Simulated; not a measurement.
## InP (F-43m): optical mode 1 T2, singlet against strain, fitted and tested on a withheld row

The database entry behind the starting cell differs from later determinations by our own check (0.1 to 0.3 % short, probably kX units), so it need not match the best structure at ambient conditions.

System: InP (F-43m), 1 P and 1 In in the cell. From the study “InP (F-43m) under biaxial strain in the (001) plane”.

Method: DFT LDA, scalar-relativistic, plane waves, PAW; PAW set soft_1. Settings shared by all rows: cutoff 420 eV. The gap on the mesh falls to 0.14 eV within the series; members under 0.15 eV ran without the field response. With the field response the log warns that the k mesh is coarse for the force constants too, so the frequencies are to be taken as unconverged. These are harmonic frequencies at zero temperature: anharmonic shifts, linewidths and thermal expansion are left out. The PAW files were made for PBE; the program adapts parts of them to the functional of the run, but their partial waves stay those of PBE, an approximation that was not tested in this session. Only the zone centre was solved, so an instability at another wavevector cannot show here.

Without the LO-TO term; optical modes are counted from below at rest and tracked from member to member by their patterns, and modes that stay within 0.3 cm⁻¹ of each other stand once; labels, where given, are those at rest; the edges not held and the atoms are relaxed in each cell.

Results; the value marked ? is withheld:

| strain (%) | optical mode 1 T2, singlet (cm⁻¹) |
| --- | --- |
| -4 | 326.34 |
| -3 | 320.45 |
| -2 | ? |
| -1 | 309.08 |
| 0 | 303.62 |
| 1 | 298.29 |
| 2 | 293.12 |
| 3 | 288.08 |
| 4 | 283.15 |

In doubt: the program warns that the response may not be converged on this k-mesh (in some of the runs), which bears on the force constants and all frequencies.

Choose a law, fit it, and give the withheld optical mode 1 T2, singlet (strain = -2 %).

**Law.** A mode that keeps its pattern shifts smoothly with strain, linearly at first; a cubic holds the slope and its change. In symbols, ω = c0 + c1 x + c2 x² + c3 x³, x in %, with optical mode 1 T2, singlet in cm⁻¹.

**Fit.** Least squares on 8 rows gives c0 = 303.62, c1 = -5.3909, c2 = 0.070643 and c3 = -4.8244e-4.

| strain (%) | computed | fit | computed − fit |
| --- | --- | --- | --- |
| -4 | 326.34 | 326.345 | -0.005 |
| -3 | 320.45 | 320.442 | 0.008 |
| -1 | 309.08 | 309.082 | -0.002 |
| 0 | 303.62 | 303.620 | 0.000 |
| 1 | 298.29 | 298.299 | -0.009 |
| 2 | 293.12 | 293.117 | 0.003 |
| 3 | 288.08 | 288.070 | 0.010 |
| 4 | 283.15 | 283.156 | -0.006 |

At zero strain the mode shifts by -5.39 cm⁻¹, or -1.78 %, for each percent of strain.

**Prediction.** At strain = -2 % the law predicts 314.688 cm⁻¹. The computed value is 314.68 cm⁻¹, 0.008 below the prediction (under 0.1 % of it). The row lies between fitted rows, so this is an interpolation. The miss is 1.3 times the rms residual of the fit, 0.006.

Wall times in the study that this comes from, which may hold more runs than are used here (LDA, InP, 2 atoms, cutoff 420 eV), all on 4 threads of Arm Neoverse V2, shared host:

| run | k-mesh | runs | wall time |
| --- | --- | --- | --- |
| cell relaxation | 10×10×10 | 1 | 3.2 s |
| cell relaxation | 20×20×20 | 9 | 7.7 to 45 s each |
| DFPT phonons | 20×20×20 | 9 | 75 s to 9.1 min each |

[Hosts, paths, dates, database ids (printed as entryN), source tags and the programs' standing remarks are cut or masked in the printed files.]
